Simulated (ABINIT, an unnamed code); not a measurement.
AlGa3N4 (P-43m), treated twice.

```xyz
8
Lattice="4.4717 0.0000 0.0000 0.0000 4.4717 0.0000 0.0000 0.0000 4.4717" Properties=species:S:1:pos:R:3 pbc="T T T"
Al    0.0000    0.0000    0.0000
Ga    2.2358    2.2358    0.0000
Ga    2.2358    0.0000    2.2358
Ga    0.0000    2.2358    2.2358
N     3.3793    3.3793    1.0924
N     3.3793    1.0924    3.3793
N     1.0924    3.3793    3.3793
N     1.0924    1.0924    1.0924
```

The cell and positions are those that the Materials Project relaxed with its own functionals (PBE, PBE+U or r2SCAN), kept fixed.

The first (ABINIT, G0W0 on PBEsol, norm-conserving files, 2×2×2 mesh, 102 bands, screening to 114.3 eV, Godby-Needs plasmon pole) moved the gap on the mesh from 2.30 eV to 3.24 eV.

Q: What gap does the second give (ABINIT, G0W0 on PBEsol, norm-conserving files, 2×2×2 mesh, 102 bands, screening to 114.3 eV, Engel-Farid plasmon pole)?

3.19 eV, that is −0.05 eV from the first. These two treatments agree here; that need not hold for other pole counts or grids.

In the G0W0 run levels were corrected at 1 k point alone, so a gap called «on the mesh» is the least over those, and an edge elsewhere would be missed.

The 2×2×2 mesh is coarse for this cell, which bears on the long-range parts of exchange and screening.

Wall times in the study that this comes from, which may hold more runs than are used here (ABINIT, PBEsol, AlGa3N4, 8 atoms, cutoff 45 Ha), all on 4 MPI ranks of Intel Xeon Platinum 8259CL at 2.50GHz (Skylake/Cascade Lake), shared host:

| run | k-mesh | bands | screening cutoff | frequencies | runs | wall time |
| --- | --- | --- | --- | --- | --- | --- |
| SCF | 6×6×6 | – | – | – | 1 | 4.5 min |
| states at fixed density | 2×2×2 | 206 | – | – | 1 | 3.2 min |
| screening | 2×2×2 | 102 | 4.2 Ha | plasmon pole | 1 | 57 s |
| G0W0 self-energy | 2×2×2 | 102 | 4.2 Ha | plasmon pole | 2 | 14 to 16 s each |

Each time is that of one step. Some steps read the files of earlier runs, which need not all be listed here.

[Paths, hosts, dates, memory and timing lines, banners, echoed tables and standing remarks are left out of the program output.]

[Logs are printed without paths, hosts, clocks, repeated set-up lines and the standing remarks that a program may print on its own settings, such as how far it seeks lower states.]

[Runs of the session that timed out or met a known fault of the program may be left out.]

[Hosts, paths, dates, database ids (printed as entryN), source tags and the programs' standing remarks are cut or masked in the printed files.]

[G0W0 gaps are taken among the corrected bands and points alone; a level outside them can change the order at an edge.]

[Where the unnamed code stands beside ABINIT at settings called matched, ABINIT's density can come from a denser mesh and the files from another edition; pairs whose starting gaps differed by over 0.03 eV were left out, so agreement reads better than it is.]
